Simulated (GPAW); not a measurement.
# Calculated records

```xyz
3
Lattice="4.366 0.000 0.000 -2.183 3.781 0.000 0.000 0.000 4.954" Properties=species:S:1:pos:R:3 pbc="T T T" subject="Selenium (P3_121, 3 atoms a cell): one start, several treatments of the self-energy" method="DFT, PBE, plane waves, PAW (and 1 further level or step)" program="GPAW 26.7.0" settings_of_one_run="cutoff 450 eV, GPAW PAW setups 1.2.1 data release, 3×3×4 k-mesh, nbands 142" cost="3 runs, 4.8 min in all on 4 MPI ranks of Arm Neoverse V1, shared host (the runs of this entry)" notes="The cell and positions come from the Crystallography Open Database and are kept as given unless a step says otherwise. Limits: no spin-orbit coupling. Bands and cutoff are finite, so the gap is not at the basis limit. The miss can reach some tenths of an eV and take either sign; the mesh is an error of its own. The 3×3×4 mesh is coarse for this cell, which bears on the long-range parts of exchange and screening." g0w0_godby_needs_plasmon_pole="1.956 eV" g0w0_with_ralda_vertex="1.912 eV" known_limits="not at the basis limit; no spin-orbit coupling; coarse k mesh"
Se    0.984    0.000    1.651
Se   -0.492    0.852    3.302
Se    1.691    2.929    0.000
```

[Paths, hosts, dates, memory and timing lines, banners, echoed tables and standing remarks are left out of the program output.]

[Logs are printed without paths, hosts, clocks, repeated set-up lines and the standing remarks that a program may print on its own settings, such as how far it seeks lower states.]

[Runs of the session that timed out or met a known fault of the program may be left out.]

[Hosts, paths, dates, database ids (printed as entryN), source tags and the programs' standing remarks are cut or masked in the printed files.]
